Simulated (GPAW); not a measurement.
## SiNi3: what the settings do to the optical spectrum

Aim: to see which settings the spectrum of SiNi3 depends on, and what each costs. The cell comes from an older database entry, whose edges can differ from later determinations, mostly by under a per cent.

Calculated with GPAW 26.7.0; DFT, PBE, plane-wave PAW (GPAW data sets), scalar-relativistic, RPA, optical limit.

The database entry behind the starting cell differs from later determinations by our own check (an axis about 0.9 % long against later determinations), so it need not match the best structure at ambient conditions.

## (1) Set-up

It takes space group Pm-3m (No. 221, cubic). The conventional cell has a = 3.542 Å, b = 3.542 Å, c = 3.542 Å, α = 90.00°, β = 90.00°, γ = 90.00°. Nearest to Ni lie 8 Ni at 2.50 Å and 4 Si at 2.50 Å. Nearest to Si lie 12 Ni at 2.50 Å. Farther neighbours are not listed.

## (2) Ground state

First the ground state: is it a metal or has it a gap?

This step: DFT, PBE, plane-wave PAW (GPAW data sets), scalar-relativistic, ground state (GPAW 26.7.0).

File gs.py:

```python
from ase import Atoms
from ase.dft.bandgap import bandgap
from gpaw import GPAW, PW, FermiDirac

atoms = Atoms(['Ni', 'Ni', 'Ni', 'Si'],
              cell=[[3.542000000000, 0.000000000000, 0.000000000000],
                    [0.000000000000, 3.542000000000, 0.000000000000],
                    [0.000000000000, 0.000000000000, 3.542000000000]],
              scaled_positions=[[0.500000000000, 0.500000000000, 0.000000000000],
                                [0.500000000000, 0.000000000000, 0.500000000000],
                                [0.000000000000, 0.500000000000, 0.500000000000],
                                [0.000000000000, 0.000000000000, 0.000000000000]],
              pbc=[True, True, True])
atoms.set_initial_magnetic_moments([1.0, 1.0, 1.0, 0.0])
atoms.calc = GPAW(mode=PW(500), xc='PBE', kpts={'size': (6, 6, 6), 'gamma': True},
                  occupations=FermiDirac(0.05), maxiter=150, txt='gs.txt')
print('energy (eV)', atoms.get_potential_energy())
print('Fermi level (eV)', atoms.calc.get_fermi_level())
print('valence electrons', atoms.calc.get_number_of_electrons())
print('gap (eV)', bandgap(atoms.calc, output=None)[0])
print('direct gap (eV)', bandgap(atoms.calc, direct=True, output=None)[0])
print('moments', atoms.get_magnetic_moments().round(3).tolist())
atoms.calc.write('gs.gpw')
```

Launch:

```
$ OMP_NUM_THREADS=1 python gs.py
```

Numbers of over 12 decimals in the logs are rounded to 6 here.

Output:

```text
__  _  _
 | _ |_)|_||  |
 |__||  | ||/\| - 26.7.0

Versions:
  Python: 3.12.14
  ASE:    3.29.0
  Numpy:  2.5.5
  Scipy:  1.18.1
  Libxc:  7.0.0

Input parameters:
  mode=PW(ecut=500.0),
  kpts=MonkhorstPack(size=(6, 6, 6), gamma=True),
  maxiter=150,
  occupations=Occupations(name='fermi-dirac', width=0.05, fixmagmom=False),
  xc=XC(name='PBE')

Diagonalizing LCAO Hamiltonian
Converting LCAO to pw mode
   .--------.
[...]
|         32 |        19.583 |     0.000 |        19.583 |     0.000 |
|        ... |               |           |               |           |
|         36 |        23.076 |     0.000 |        23.076 |     0.000 |

No gap
No difference between direct/indirect transitions

--- standard output ---
energy (eV) -29.019681
Fermi level (eV) 9.423674
valence electrons 52.0
gap (eV) 0.0
direct gap (eV) 0.0
moments [0.0, 0.0, 0.0, 0.0]
[key lines of the parts left out:]
Converged in 12 steps
Free energy:     -29.027072
dipole moment: (-14.898358, -14.898358, -14.898358)  # |e|*Ang
```

The job ended after 38 s (1 thread of Arm Neoverse V1, shared host; peak memory 0.2 GiB).

Read-outs, printed or worked out from the files:

- energy: -29.02 eV
- Fermi energy: 9.424 eV
- electrons: 52

There are states at the Fermi level within the smearing, so the occupations stay smeared and the carriers get a Drude term.

## (3) Bands for the response

The response needs many more empty bands than the density does.

This step: DFT, PBE, plane-wave PAW (GPAW data sets), scalar-relativistic, bands at fixed density (GPAW 26.7.0).

File nscf.py:

```python
from ase.dft.bandgap import bandgap
from gpaw import GPAW, FermiDirac

calc = GPAW('gs.gpw').fixed_density(kpts={'size': (10, 10, 10), 'gamma': True}, nbands=56, convergence={'bands': 50},
                                    occupations=FermiDirac(0.05), txt='nscf.txt')
print('gap (eV)', bandgap(calc, output=None)[0])
print('direct gap (eV)', bandgap(calc, direct=True, output=None)[0])
print('top band over the Fermi level (eV)', min(calc.get_eigenvalues(kpt=k)[49] for k in range(len(calc.get_ibz_k_points()))) - calc.get_fermi_level())
calc.write('full.gpw', mode='all')
```

Launch:

```
$ OMP_NUM_THREADS=1 python nscf.py
```

Output:

```text
Diagonalizing LCAO Hamiltonian
Converting LCAO to pw mode
convergence criteria:
- Maximum integral of absolute [eigenst]ate change: 4e-08 eV^2 / valence electron
maximum number of iterations: 150

SCF iterations
|iter     |      energy | eigst |  dens |  magmom |
|iter:   1||             | +2.63 |       |  +0.0002|
|iter:   2||             | +1.61 |       |  +0.0002|
|iter:   3||             | +0.48 |       |  +0.0002|
[...]
|iter:  10||             | -6.28 |       |  +0.0002|
|iter:  11||             | -7.14 |       |  +0.0002|
|iter:  12||             | -7.72c|       |  +0.0002|
SCF steps: 12
  __  _  _
 | _ |_)|_||  |
 |__||  | ||/\| - 26.7.0

Versions:
  Python: 3.12.14
  ASE:    3.29.0
  Numpy:  2.5.5
  Scipy:  1.18.1
  Libxc:  7.0.0

Input parameters:
  mode=PW(ecut=500.0),
  convergence={'bands': 50},
  gpts=array([20, 20, 20]),
  kpts=MonkhorstPack(size=(10, 10, 10), gamma=True),
  maxiter=150,
  nbands=56,
  occupations=Occupations(name='fermi-dirac', width=0.05, fixmagmom=False),
  parallel={},
  xc=XC(name='PBE')

--- standard output ---
gap (eV) 0.0
direct gap (eV) 0.0
top band over the Fermi level (eV) 25.716165
```

Elapsed: 2.1 min, on 1 thread; peak memory 0.3 GiB.

## (4) Dielectric function, RPA

Local fields let the induced charge screen the field inside the cell, which as a rule lowers ε, most along directions where the density is uneven.

This step: DFT, PBE, plane-wave PAW (GPAW data sets), scalar-relativistic, RPA, optical limit (GPAW 26.7.0).

File df.py:

```python
from gpaw.response.df import DielectricFunction

df = DielectricFunction('full.gpw', frequencies={'type': 'nonlinear', 'domega0': 0.03, 'omega2': 8},
                        ecut=50,
                        eta=0.1,
                        nbands=50,
                        rate=0.03,
                        txt='df.txt')
for direction in ['x']:
    df.get_dielectric_function(xc='RPA', direction=direction, filename=f'df_{direction}.csv')
```

Launch:

```
$ OMP_NUM_THREADS=1 python df.py
```

Output:

```text
Using integrator: PointIntegrator
NonLinearFrequencyDescriptor(from 0.000 to 96.040 eV, 537 points)
Nonperiodic BCs:  [False False False]
Using integrator: PointIntegrator
NonLinearFrequencyDescriptor(from 0.000 to 96.040 eV, 537 points)
Nonperiodic BCs:  [False False False]
Using integrator: PointIntegrator

Calculating chi0 body with:
    Ground state adapter containing:
    Number of spins: 2
    Number of kpoints: 1000
    Number of irreducible kpoints: 56
    Number of completely occupied states: 22
    Number of partially occupied states: 28

[...]
Integral kind: spectral function wings

Calculating drude chi0 with:
    Number of frequency points:537
    Plasma frequency decay rate: 0.03 eV

    Ground state adapter containing:
    Number of spins: 2
    Number of kpoints: 1000
    Number of irreducible kpoints: 56
    Number of completely occupied states: 22
    Number of partially occupied states: 28

Symmetries of q_c:
    Direct symmetries (Uq -> q): 48
    Indirect symmetries (TUq -> q): 0
In total 48 allowed symmetries.

56 groups of equivalent kpoints. 94.400000% reduction.

Integral kind: intraband
Plasma frequency:
[[1.53+0.j 0.  +0.j 0.  +0.j]
 [0.  -0.j 1.53+0.j 0.  +0.j]
 [0.  +0.j 0.  +0.j 1.53+0.j]]
```

Wall time 29 s (1 thread); peak memory 0.27 GiB.

Sum at mesh points, not converged in k. The Im ε, E ∥ x by photon energy; read off at these points:

photon energy (eV), Im ε, E ∥ x and a bar:
```
      0.5       22.1 ##########
      1.0       61.3 ##############################
      1.5       50.9 #########################
      2.0       22.6 ###########
      2.5       12.1 #####
      3.0        8.3 ####
      3.5        6.8 ###
      4.0        7.8 ###
      4.5        8.5 ####
      5.0        9.0 ####
      5.5        8.5 ####
      6.0        8.1 ###
      6.5        6.4 ###
      7.0        6.2 ###
      7.5        5.2 ##
      8.0        4.5 ##
      8.5        4.3 ##
      9.0        4.4 ##
      9.5        3.8 #
     10.0        3.4 #
     10.5        2.8 #
     11.0        2.1 #
     11.5        1.8 
     12.0        1.6 
     12.5        1.7 
     13.0        1.8 
     13.5        1.5 
     14.0        1.2 
     14.5        1.1
```

The Im ε, E ∥ x has its highest peak at 1.04 eV.

## (5) Local-field cutoff, 15 eV

The size of the dielectric matrix is changed.

Changes to df.py since step 4:

```diff
@@ -3,3 +3,3 @@
 df = DielectricFunction('full.gpw', frequencies={'type': 'nonlinear', 'domega0': 0.03, 'omega2': 8},
-                        ecut=50,
+                        ecut=15,
                         eta=0.1,
```

Launch:

```
$ OMP_NUM_THREADS=1 python df.py
```

Output:

```text
Using integrator: PointIntegrator
NonLinearFrequencyDescriptor(from 0.000 to 96.040 eV, 537 points)
Nonperiodic BCs:  [False False False]
Using integrator: PointIntegrator
NonLinearFrequencyDescriptor(from 0.000 to 96.040 eV, 537 points)
Nonperiodic BCs:  [False False False]
Using integrator: PointIntegrator

Calculating chi0 body with:
    Ground state adapter containing:
    Number of spins: 2
    Number of kpoints: 1000
    Number of irreducible kpoints: 56
    Number of completely occupied states: 22
    Number of partially occupied states: 28

[...]
Integral kind: spectral function wings

Calculating drude chi0 with:
    Number of frequency points:537
    Plasma frequency decay rate: 0.03 eV

    Ground state adapter containing:
    Number of spins: 2
    Number of kpoints: 1000
    Number of irreducible kpoints: 56
    Number of completely occupied states: 22
    Number of partially occupied states: 28

Symmetries of q_c:
    Direct symmetries (Uq -> q): 48
    Indirect symmetries (TUq -> q): 0
In total 48 allowed symmetries.

56 groups of equivalent kpoints. 94.400000% reduction.

Integral kind: intraband
Plasma frequency:
[[1.53+0.j 0.  +0.j 0.  +0.j]
 [0.  -0.j 1.53+0.j 0.  +0.j]
 [0.  +0.j 0.  +0.j 1.53+0.j]]
```

Run time: 28 s. Hardware: 1 thread; peak memory 0.26 GiB.

The local-field cutoff is low, so local fields may not be converged.

The runs together. Im ε against photon energy; read off at these points:

```
photon energy (eV)  base run  local-field cutoff, 15 eV
               0.5      22.1                       22.1
               1.0      61.3                       61.4
               1.5      50.9                       50.7
               2.0      22.6                       22.6
               2.5      12.1                       12.1
               3.0      8.26                       8.27
               3.5      6.78                       6.81
               4.0      7.81                       7.84
               4.5      8.50                       8.63
               5.0      9.02                       9.19
               5.5      8.47                       8.52
               6.0      8.06                       8.04
               6.5      6.41                       6.42
               7.0      6.21                       6.20
               7.5      5.16                       5.14
               8.0      4.46                       4.46
               8.5      4.30                       4.28
               9.0      4.43                       4.41
               9.5      3.83                       3.80
              10.0      3.42                       3.39
              10.5      2.81                       2.81
              11.0      2.15                       2.13
              11.5      1.78                       1.77
              12.0      1.56                       1.55
              12.5      1.66                       1.66
              13.0      1.85                       1.82
              13.5      1.51                       1.50
              14.0      1.21                       1.20
              14.5      1.14                       1.14
```

## (6) Fewer bands

Transitions reach only as high as the empty bands summed, and the bands left out also lower the static response.

Changes to df.py since step 5:

```diff
@@ -3,5 +3,5 @@
 df = DielectricFunction('full.gpw', frequencies={'type': 'nonlinear', 'domega0': 0.03, 'omega2': 8},
-                        ecut=15,
+                        ecut=50,
                         eta=0.1,
-                        nbands=50,
+                        nbands=34,
                         rate=0.03,
```

Launch:

```
$ OMP_NUM_THREADS=1 python df.py
```

Output:

```text
Using integrator: PointIntegrator
NonLinearFrequencyDescriptor(from 0.000 to 80.325 eV, 520 points)
Nonperiodic BCs:  [False False False]
Using integrator: PointIntegrator
NonLinearFrequencyDescriptor(from 0.000 to 80.325 eV, 520 points)
Nonperiodic BCs:  [False False False]
Using integrator: PointIntegrator

Calculating chi0 body with:
    Ground state adapter containing:
    Number of spins: 2
    Number of kpoints: 1000
    Number of irreducible kpoints: 56
    Number of completely occupied states: 22
    Number of partially occupied states: 28

[...]
Integral kind: spectral function wings

Calculating drude chi0 with:
    Number of frequency points:520
    Plasma frequency decay rate: 0.03 eV

    Ground state adapter containing:
    Number of spins: 2
    Number of kpoints: 1000
    Number of irreducible kpoints: 56
    Number of completely occupied states: 22
    Number of partially occupied states: 28

Symmetries of q_c:
    Direct symmetries (Uq -> q): 48
    Indirect symmetries (TUq -> q): 0
In total 48 allowed symmetries.

56 groups of equivalent kpoints. 94.400000% reduction.

Integral kind: intraband
Plasma frequency:
[[1.53+0.j 0.  +0.j 0.  +0.j]
 [0.  -0.j 1.53+0.j 0.  +0.j]
 [0.  +0.j 0.  +0.j 1.53+0.j]]
```

Run time: 18 s. Hardware: 1 thread; peak memory 0.27 GiB.

The runs together. The Im ε by photon energy; read off at these points:

```
photon energy (eV)  base run  fewer bands
               0.5      22.1         22.1
               1.0      61.3         61.2
               1.5      50.9         50.7
               2.0      22.6         22.5
               2.5      12.1         12.2
               3.0      8.26         8.25
               3.5      6.78         6.76
               4.0      7.81         7.78
               4.5      8.50         8.51
               5.0      9.02         9.09
               5.5      8.47         8.51
               6.0      8.06         8.10
               6.5      6.41         6.43
               7.0      6.21         6.25
               7.5      5.16         5.17
               8.0      4.46         4.45
               8.5      4.30         4.27
               9.0      4.43         4.40
               9.5      3.83         3.81
              10.0      3.42         3.39
              10.5      2.81         2.79
              11.0      2.15         2.08
              11.5      1.78         1.61
              12.0      1.56         1.24
              12.5      1.66            -
              13.0      1.85            -
              13.5      1.51            -
              14.0      1.21            -
              14.5      1.14            -
```

The Im ε (base run) has its highest peak at 1.04 eV.

## (7) A changed input

In this try the input is made faulty on purpose, to show what that does.

Changes to df.py since step 6:

```diff
@@ -4,4 +4,4 @@
                         ecut=50,
-                        eta=0.1,
-                        nbands=34,
+                        eta=2.0,
+                        nbands=50,
                         rate=0.03,
```

Launch:

```
$ OMP_NUM_THREADS=1 python df.py
```

Output:

```text
Using integrator: PointIntegrator
NonLinearFrequencyDescriptor(from 0.000 to 96.040 eV, 537 points)
Nonperiodic BCs:  [False False False]
Using integrator: PointIntegrator
NonLinearFrequencyDescriptor(from 0.000 to 96.040 eV, 537 points)
Nonperiodic BCs:  [False False False]
Using integrator: PointIntegrator

Calculating chi0 body with:
    Ground state adapter containing:
    Number of spins: 2
    Number of kpoints: 1000
    Number of irreducible kpoints: 56
    Number of completely occupied states: 22
    Number of partially occupied states: 28

    Linear response parametrization:
    q_c: [0.0, 0.0, 0.0]
    Number of frequency points: 537
    Planewave cutoff: 50.0
    Number of bands: 50
    Number of planewaves: 33
    Broadening (eta): 2.0

Integrating chi0 body.

Symmetries of q_c:
    Direct symmetries (Uq -> q): 48
    Indirect symmetries (TUq -> q): 0
In total 48 allowed symmetries.

56 groups of equivalent kpoints. 94.400000% reduction.

Integral kind: spectral function

Calculating chi0 optical extensions with:
    Ground state adapter containing:
    Number of spins: 2
    Number of kpoints: 1000
    Number of irreducible kpoints: 56
    Number of completely occupied states: 22
    Number of partially occupied states: 28

    Linear response parametrization:
    Number of frequency points: 537
    Planewave cutoff: 50.0
    Number of bands: 50
    Number of planewaves: 33
    Broadening (eta): 2.0
Integrating chi0 head and wings.

Symmetries of q_c:
    Direct symmetries (Uq -> q): 48
    Indirect symmetries (TUq -> q): 0
In total 48 allowed symmetries.

56 groups of equivalent kpoints. 94.400000% reduction.

Integral kind: spectral function wings

Calculating drude chi0 with:
    Number of frequency points:537
    Plasma frequency decay rate: 0.03 eV

    Ground state adapter containing:
    Number of spins: 2
    Number of kpoints: 1000
    Number of irreducible kpoints: 56
    Number of completely occupied states: 22
    Number of partially occupied states: 28

Symmetries of q_c:
    Direct symmetries (Uq -> q): 48
    Indirect symmetries (TUq -> q): 0
In total 48 allowed symmetries.

56 groups of equivalent kpoints. 94.400000% reduction.

Integral kind: intraband
Plasma frequency:
[[1.53+0.j 0.  +0.j 0.  +0.j]
 [0.  -0.j 1.53+0.j 0.  +0.j]
 [0.  +0.j 0.  +0.j 1.53+0.j]]
```

Wall time 29 s (1 thread); peak memory 0.27 GiB.

The run finished. A setting was moved off its sound value on purpose, so it serves as a test and not as the result.

The fault put into the input: a broadening of electronvolts.

The base run's input doesn't have this fault.

The runs together. Table of Im ε by photon energy; read off at these points:

```
photon energy (eV)  sound run  this run
               0.5       22.1      5.27
               1.0       61.3      7.57
               1.5       50.9      9.34
               2.0       22.6      9.81
               2.5       12.1      9.43
               3.0       8.26      8.73
               3.5       6.78      8.04
               4.0       7.81      7.47
               4.5       8.50      7.03
               5.0       9.02      6.66
               5.5       8.47      6.29
               6.0       8.06      5.91
               6.5       6.41      5.51
               7.0       6.21      5.11
               7.5       5.16      4.72
               8.0       4.46      4.36
               8.5       4.30      4.02
               9.0       4.43      3.71
               9.5       3.83      3.40
              10.0       3.42      3.11
              10.5       2.81      2.83
              11.0       2.15      2.57
              11.5       1.78      2.33
              12.0       1.56      2.12
              12.5       1.66      1.94
              13.0       1.85      1.79
              13.5       1.51      1.64
              14.0       1.21      1.51
              14.5       1.14      1.39
```

(Part 1 of 2 ends here.)

[Machine, clock and banner lines and Python warnings are left out of the logs.]

[Logs are printed without paths, hosts, clocks, repeated set-up lines and the standing remarks that a program may print on its own settings, such as how far it seeks lower states.]

[Hosts, paths, dates, database ids (printed as entryN), source tags and the programs' standing remarks are cut or masked in the printed files.]
